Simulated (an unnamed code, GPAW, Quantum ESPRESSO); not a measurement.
# Angle-resolved view of monolayer H-WTe2, part 4 of 7

Wanted: the bands by layer, the work function or ionisation potential, and valence spectra of monolayer H-WTe2. Spin–orbit coupling is left out of the bands unless a step names it.

unnamed code, Quantum ESPRESSO 7.5 and GPAW 26.7.0; DFT, LDA, plane-wave PAW, default files, scalar-relativistic (the session's first sound run).

So far. Step 4 (Layer-resolved bands, DOS and potential): The largest force component on a free atom is 0.124 eV/Å. The relaxation held a dispersion term that this run leaves out, so the two needn't agree; the term doesn't enter the levels.

## (7) Projected DOS and spectra

Level of this step: DFT, LDA, plane waves, ultrasoft GBRV pseudopotentials, scalar-relativistic (Quantum ESPRESSO).

projwfc.x splits the states by atom and shell, which the spectra need, since each shell has its own cross section.

projwfc.in reads:

```
&projwfc
  prefix = 'pes'
  outdir = './tmp'
  filpdos = 'pes'
  ngauss = 0
  degauss = 0.00882
  DeltaE = 0.05
  Emin = -29.02
  Emax = 12.98
/
```

Command:

```sh
$ OMP_NUM_THREADS=1 mpirun -n 8 projwfc.x -in projwfc.in > projwfc.out
```

The program printed:

```text
[banner, memory and clock lines left out]
Program PROJWFC v.7.5 starts

          URL

     ./tmp/pes.save/

     IMPORTANT: XC functional enforced from input :
     Exchange-correlation= PZ
                           (   1   1   0   0   0   0   0)
     Any further DFT definition will be discarded
     Please, verify this is what you really want

     negative rho (up, down):  6.523E-02 0.000E+00

     Gaussian broadening (read from input): ngauss,degauss=   0    0.008820

     Calling projwave ....
     one sub-group per band group will be used

     linear algebra parallelized on   4 procs

  Problem Sizes
  natomwfc =           21
  nx       =           11
  nbnd     =           21
  nkstot   =           19
  npwx     =          755
  nkb      =           52

     Atomic states used for projection
     (read from pseudopotential files):

     state #   1: atom   1 (Te ), wfc  1 (l=0 m= 1)
     state #   2: atom   1 (Te ), wfc  2 (l=1 m= 1)
     state #   3: atom   1 (Te ), wfc  2 (l=1 m= 2)
     state #   4: atom   1 (Te ), wfc  2 (l=1 m= 3)
     state #   5: atom   2 (W  ), wfc  1 (l=0 m= 1)
     state #   6: atom   2 (W  ), wfc  2 (l=1 m= 1)
     state #   7: atom   2 (W  ), wfc  2 (l=1 m= 2)
     state #   8: atom   2 (W  ), wfc  2 (l=1 m= 3)
     state #   9: atom   2 (W  ), wfc  3 (l=2 m= 1)
     state #  10: atom   2 (W  ), wfc  3 (l=2 m= 2)
     state #  11: atom   2 (W  ), wfc  3 (l=2 m= 3)
     state #  12: atom   2 (W  ), wfc  3 (l=2 m= 4)
     state #  13: atom   2 (W  ), wfc  3 (l=2 m= 5)
     state #  14: atom   2 (W  ), wfc  4 (l=0 m= 1)
     state #  15: atom   2 (W  ), wfc  5 (l=1 m= 1)
     state #  16: atom   2 (W  ), wfc  5 (l=1 m= 2)
     state #  17: atom   2 (W  ), wfc  5 (l=1 m= 3)
     state #  18: atom   3 (Te ), wfc  1 (l=0 m= 1)
     state #  19: atom   3 (Te ), wfc  2 (l=1 m= 1)
     state #  20: atom   3 (Te ), wfc  2 (l=1 m= 2)
     state #  21: atom   3 (Te ), wfc  2 (l=1 m= 3)

 k =   0.0000000000  0.0000000000  0.0000000000
==== e(   1) =   -73.41244 eV ====
     psi = 0.978*[#   5]+0.009*[#   2]+0.009*[#  19]+0.002*[#   1]+0.002*[#  18]
          +0.001*[#  14]
    |psi|^2 = 1.000
==== e(   2) =   -37.60769 eV ====
     psi = 0.986*[#   6]+0.004*[#  15]+0.003*[#   2]+0.003*[#  19]+0.002*[#   1]
          +0.002*[#  18]
    |psi|^2 = 1.000
==== e(   3) =   -37.57920 eV ====
     psi = 0.494*[#   7]+0.494*[#   8]+0.005*[#  16]+0.005*[#  17]
    |psi|^2 = 1.000
==== e(   4) =   -37.57920 eV ====
     psi = 0.494*[#   7]+0.494*[#   8]+0.005*[#  16]+0.005*[#  17]
    |psi|^2 = 1.000
==== e(   5) =   -12.67363 eV ====
     psi = 0.358*[#  14]+0.308*[#   1]+0.308*[#  18]+0.009*[#   2]+0.009*[#  19]
          +0.007*[#   5]+0.001*[#   9]
    |psi|^2 = 0.999
==== e(   6) =   -11.35410 eV ====
     psi = 0.440*[#  15]+0.275*[#   1]+0.275*[#  18]+0.008*[#   6]
    |psi|^2 = 0.999
==== e(   7) =    -5.10034 eV ====
     psi = 0.288*[#   2]+0.288*[#  19]+0.215*[#   9]+0.075*[#  14]+0.055*[#   1]
          +0.055*[#  18]+0.010*[#   5]
    |psi|^2 = 0.988
==== e(   8) =    -1.53240 eV ====
     psi = 0.367*[#  12]+0.367*[#  13]+0.064*[#   3]+0.064*[#   4]+0.064*[#  20]
          +0.064*[#  21]+0.002*[#  16]+0.002*[#  17]
    |psi|^2 = 0.994
==== e(   9) =    -1.53240 eV ====
     psi = 0.367*[#  12]+0.367*[#  13]+0.064*[#   3]+0.064*[#   4]+0.064*[#  20]
          +0.064*[#  21]+0.002*[#  16]+0.002*[#  17]
    |psi|^2 = 0.994
==== e(  10) =    -1.27750 eV ====
     psi = 0.495*[#   2]+0.495*[#  19]+0.006*[#   6]
    |psi|^2 = 0.995
==== e(  11) =    -0.54388 eV ====
     psi = 0.359*[#  10]+0.359*[#  11]+0.068*[#   3]+0.068*[#   4]+0.068*[#  20]
          +0.068*[#  21]
    |psi|^2 = 0.992
==== e(  12) =    -0.54388 eV ====
     psi = 0.359*[#  10]+0.359*[#  11]+0.068*[#   3]+0.068*[#   4]+0.068*[#  20]
          +0.068*[#  21]
    |psi|^2 = 0.992
==== e(  13) =     0.15687 eV ====
     psi = 0.729*[#   9]+0.108*[#   2]+0.108*[#  19]+0.010*[#   1]+0.010*[#  18]
          +0.001*[#   5]
    |psi|^2 = 0.967
==== e(  14) =     3.57385 eV ====
     psi = 0.178*[#   3]+0.178*[#   4]+0.178*[#  20]+0.178*[#  21]+0.130*[#  10]
          +0.130*[#  11]
    |psi|^2 = 0.971
==== e(  15) =     3.57385 eV ====
     psi = 0.178*[#   3]+0.178*[#   4]+0.178*[#  20]+0.178*[#  21]+0.130*[#  10]
          +0.130*[#  11]
    |psi|^2 = 0.971
==== e(  16) =     3.89750 eV ====
     psi = 0.174*[#   3]+0.174*[#   4]+0.174*[#  20]+0.174*[#  21]+0.124*[#  12]
          +0.124*[#  13]+0.021*[#  16]+0.021*[#  17]
    |psi|^2 = 0.988
[...]
psi = 0.174*[#   3]+0.174*[#   4]+0.174*[#  20]+0.174*[#  21]+0.124*[#  12]
          +0.124*[#  13]+0.021*[#  16]+0.021*[#  17]
[...]
psi = 0.181*[#  14]+0.043*[#   1]+0.043*[#  18]+0.027*[#   2]+0.027*[#  19]
          +0.022*[#   9]+0.001*[#   5]
[...]
psi = 0.041*[#  15]+0.014*[#   1]+0.014*[#  18]
[...]
psi = 0.190*[#  14]+0.041*[#   1]+0.041*[#  18]+0.027*[#   2]+0.027*[#  19]
          +0.003*[#   9]+0.001*[#   5]
[...]
psi = 0.119*[#  14]+0.022*[#   1]+0.022*[#  18]+0.013*[#   2]+0.013*[#  19]
          +0.007*[#   9]
[...]
k =   0.0000000000  0.0962250449  0.0000000000
[...]
+0.001*[#   1]+0.001*[#  18]
[...]
+0.002*[#  18]
[...]
psi = 0.493*[#   7]+0.493*[#   8]+0.005*[#  16]+0.005*[#  17]
[...]
+0.008*[#   2]+0.008*[#  19]+0.008*[#   5]+0.002*[#   3]+0.002*[#   4]
          +0.002*[#  20]+0.002*[#  21]+0.001*[#   9]
[...]
+0.003*[#  11]
[...]
+0.054*[#  18]+0.009*[#   5]+0.001*[#  16]+0.001*[#  17]
[...]
+0.071*[#  21]+0.017*[#  14]+0.007*[#   1]+0.007*[#  18]+0.003*[#  16]
          +0.003*[#  17]+0.003*[#   9]
[...]
+0.018*[#   4]+0.018*[#  20]+0.018*[#  21]+0.003*[#   6]+0.002*[#  15]

[...]
+0.067*[#  21]+0.004*[#  16]+0.004*[#  17]
[...]
+0.074*[#  21]
[...]
+0.068*[#   4]+0.068*[#  20]+0.068*[#  21]+0.008*[#  15]+0.003*[#   6]
          +0.001*[#   1]+0.001*[#  18]
[...]
+0.010*[#  13]+0.010*[#  18]+0.004*[#  16]+0.004*[#  17]+0.003*[#  14]

[...]
+0.143*[#  21]+0.026*[#   1]+0.026*[#  18]+0.016*[#  15]+0.003*[#   2]
          +0.003*[#  19]
[...]
+0.136*[#   4]+0.040*[#  14]+0.019*[#   1]+0.019*[#  18]+0.016*[#   2]
          +0.016*[#  19]+0.006*[#   9]+0.006*[#  16]+0.006*[#  17]
[...]
+0.002*[#   3]+0.002*[#   4]+0.002*[#  20]+0.002*[#  21]
[...]
+0.006*[#  20]+0.006*[#  21]+0.001*[#  12]+0.001*[#  13]
[...]
k =   0.0000000000  0.2886751346  0.0000000000
[...]
+0.002*[#   2]+0.002*[#  19]+0.002*[#  20]+0.002*[#  21]
[...]
+0.001*[#   4]+0.001*[#  20]+0.001*[#  21]
[...]
+0.002*[#   7]+0.002*[#   8]
[...]
+0.002*[#   7]+0.002*[#   8]
[...]
+0.001*[#   7]+0.001*[#   8]
[...]
+0.102*[#  21]+0.025*[#  16]+0.025*[#  17]
[...]
+0.005*[#  10]+0.005*[#  11]
[...]
+0.013*[#  20]+0.013*[#  21]+0.010*[#   1]+0.010*[#  18]
[...]
+0.008*[#   1]+0.008*[#  18]
[...]
+0.126*[#  21]+0.015*[#  16]+0.015*[#  17]
[...]
+0.007*[#  21]+0.007*[#   5]+0.002*[#  12]+0.002*[#  13]
[...]
k =   0.0000000000  0.3849001795  0.0000000000
[...]
+0.001*[#  16]+0.001*[#  17]+0.001*[#  18]
[...]
+0.001*[#   4]+0.001*[#  20]+0.001*[#  21]
[...]
+0.011*[#  20]+0.011*[#  21]+0.009*[#   1]+0.009*[#  18]
[...]
+0.139*[#  21]+0.038*[#  16]+0.038*[#  17]
[...]
+0.087*[#  21]+0.009*[#  16]+0.009*[#  17]
[...]
+0.007*[#   3]+0.007*[#   4]+0.007*[#  20]+0.007*[#  21]
[...]
k =   0.0000000000  0.4811252244  0.0000000000
[...]
+0.003*[#   3]+0.003*[#   4]+0.003*[#  20]+0.003*[#  21]
[...]
+0.003*[#  16]+0.003*[#  17]+0.002*[#   1]+0.002*[#  18]
[...]
k =   0.0000000000 -0.5773502692  0.0000000000
[...]
k =   0.0833333333  0.1443375673  0.0000000000
[...]
psi = 0.493*[#   7]+0.493*[#   8]+0.005*[#  16]+0.005*[#  17]
[...]
k =   0.0833333333  0.2405626122  0.0000000000
[...]
psi = 0.493*[#   7]+0.493*[#   8]+0.005*[#  16]+0.005*[#  17]
[...]
k =   0.0833333333  0.3367876570  0.0000000000
[...]
k =   0.0833333333  0.4330127019  0.0000000000
[...]
k =   0.0833333333  0.5292377468  0.0000000000
[...]
k =   0.1666666667  0.2886751346  0.0000000000
[...]
k =   0.1666666667  0.3849001795  0.0000000000
[...]
k =   0.1666666667  0.4811252243  0.0000000000
[...]
k =   0.1666666667  0.5773502692  0.0000000000
[...]
+0.104*[#  21]+0.023*[#  15]+0.003*[#   1]+0.003*[#  18]
[...]
k =   0.2500000000  0.4330127019  0.0000000000
[...]
+0.003*[#   3]+0.003*[#   4]+0.003*[#  20]+0.003*[#  21]
[...]
+0.002*[#   1]+0.002*[#  18]
[...]
+0.027*[#  15]+0.002*[#   6]
[...]
+0.003*[#  16]+0.003*[#  17]+0.002*[#   1]+0.002*[#  18]
[...]
+0.006*[#  16]+0.006*[#  17]
[...]
+0.013*[#  17]+0.008*[#   9]+0.002*[#   1]+0.002*[#  18]
[...]
+0.002*[#  18]+0.001*[#  15]
[...]
+0.007*[#  20]+0.007*[#  21]+0.002*[#  12]+0.002*[#  13]
[...]
k =   0.2500000000  0.5292377468  0.0000000000
[...]
+0.003*[#  21]+0.001*[#  16]+0.001*[#  17]
[...]
+0.001*[#  18]+0.001*[#  16]+0.001*[#  17]
[...]
+0.004*[#   5]+0.003*[#   1]+0.003*[#  18]
[...]
+0.150*[#  21]+0.019*[#  15]+0.003*[#   1]+0.003*[#  18]
[...]
+0.004*[#   2]+0.004*[#  19]
[...]
+0.002*[#  16]+0.002*[#  17]
[...]
+0.009*[#  21]+0.003*[#   9]+0.002*[#   1]+0.002*[#  18]
[...]
+0.008*[#   2]+0.008*[#  19]+0.008*[#   5]
[...]
+0.043*[#  18]+0.005*[#   3]+0.005*[#   4]+0.005*[#  20]+0.005*[#  21]

[...]
+0.029*[#   3]+0.029*[#   4]+0.029*[#  20]+0.029*[#  21]+0.012*[#   2]
          +0.012*[#  19]+0.005*[#   9]+0.003*[#   5]+0.002*[#   1]+0.002*[#  18]

[...]
+0.003*[#   1]+0.003*[#  18]+0.002*[#   3]+0.002*[#   4]+0.002*[#  20]
[...]
+0.023*[#  19]+0.019*[#  14]+0.004*[#  12]+0.004*[#  13]+0.003*[#   3]
          +0.003*[#   4]+0.003*[#  20]+0.003*[#  21]+0.003*[#   9]
[...]
k =   0.3333333333  0.5773502692  0.0000000000
[...]
+0.002*[#  21]
[...]
+0.003*[#  21]
[...]
+0.034*[#  13]+0.005*[#   2]+0.005*[#  19]+0.003*[#   7]+0.003*[#   8]

[...]
psi = 0.416*[#   1]+0.416*[#  18]+0.083*[#  10]+0.083*[#  11]
[...]
+0.120*[#   9]+0.004*[#   5]
[...]
+0.145*[#  21]
[...]
+0.134*[#  17]+0.046*[#  12]+0.046*[#  13]+0.004*[#   7]+0.004*[#   8]

[...]
+0.063*[#  18]+0.016*[#  16]+0.016*[#  17]+0.003*[#   7]+0.003*[#   8]

[...]
+0.006*[#   6]
[...]
+0.036*[#  18]
[...]
+0.049*[#  21]+0.013*[#  16]+0.013*[#  17]
[...]
==== e(  14) =     1.43846 eV ====
     psi = 0.812*[#   9]+0.141*[#  14]+0.007*[#   3]+0.007*[#   4]+0.007*[#  20]
          +0.007*[#  21]
    |psi|^2 = 0.979
==== e(  15) =     2.71174 eV ====
     psi = 0.258*[#  10]+0.258*[#  11]+0.098*[#   3]+0.098*[#   4]+0.098*[#  20]
          +0.098*[#  21]
    |psi|^2 = 0.907
==== e(  16) =     3.38970 eV ====
     psi = 0.341*[#  12]+0.341*[#  13]+0.127*[#   2]+0.127*[#  19]+0.019*[#  16]
          +0.019*[#  17]+0.003*[#   1]+0.003*[#  18]
    |psi|^2 = 0.983
==== e(  17) =     4.92879 eV ====
     psi = 0.426*[#  14]+0.067*[#   3]+0.067*[#   4]+0.067*[#  20]+0.067*[#  21]
          +0.054*[#   9]+0.011*[#   5]
    |psi|^2 = 0.759
==== e(  18) =     5.09192 eV ====
     psi = 0.250*[#  10]+0.250*[#  11]+0.196*[#   2]+0.196*[#  19]+0.047*[#   1]
          +0.047*[#  18]
    |psi|^2 = 0.986
==== e(  19) =     5.42820 eV ====
     psi = 0.215*[#  16]+0.215*[#  17]+0.052*[#  12]+0.052*[#  13]+0.028*[#   3]
          +0.028*[#   4]+0.028*[#  20]+0.028*[#  21]
    |psi|^2 = 0.648
==== e(  20) =     7.69239 eV ====
     psi = 0.043*[#  15]+0.004*[#   3]+0.004*[#   4]+0.004*[#  20]+0.004*[#  21]

    |psi|^2 = 0.060
==== e(  21) =     8.85712 eV ====
     psi = 0.178*[#  16]+0.178*[#  17]+0.036*[#   1]+0.036*[#  18]+0.026*[#   2]
          +0.026*[#  19]+0.007*[#  12]+0.007*[#  13]
    |psi|^2 = 0.494

Lowdin Charges:

     Atom #   1: total charge =   5.3806, s =  1.5624,
     Atom #   1: total charge =   5.3806, p =  3.8182, pz=  1.4395, px=  1.1894, py=  1.1894,
     Atom #   1: total charge =   5.3806, d =  0.0000, dz2=  0.0000, dxz=  0.0000, dyz=  0.0000, dx2-y2=  0.0000, dxy=  0.0000,
     Atom #   2: total charge =  15.1283, s =  2.5440,
     Atom #   2: total charge =  15.1283, p =  7.4341, pz=  2.5256, px=  2.4543, py=  2.4543,
     Atom #   2: total charge =  15.1283, d =  5.1501, dz2=  1.0728, dxz=  1.0251, dyz=  1.0251, dx2-y2=  1.0135, dxy=  1.0135,
     Atom #   3: total charge =   5.3806, s =  1.5624,
     Atom #   3: total charge =   5.3806, p =  3.8182, pz=  1.4395, px=  1.1894, py=  1.1894,
     Atom #   3: total charge =   5.3806, d =  0.0000, dz2=  0.0000, dxz=  0.0000, dyz=  0.0000, dx2-y2=  0.0000, dxy=  0.0000,
     Spilling Parameter:   0.0042
```

Numbers from this step:

| Item | Value |
| --- | --- |
| gap from the DOS mesh | 0.938 eV |
| share of occupied states in no projected shell | 0.006 of the occupied states in the window |

(Part 4 of 7 ends here.)

[Logs are printed without paths, hosts, clocks, repeated set-up lines and the standing remarks that a program may print on its own settings, such as how far it seeks lower states.]

[Hosts, paths, dates, database ids (printed as entryN), source tags and the programs' standing remarks are cut or masked in the printed files.]

[Maps of the electrostatic potential energy from the unnamed code leave out the sawtooth potential of an applied field or a dipole correction, so their vacuum need not be flat; work functions include it.]
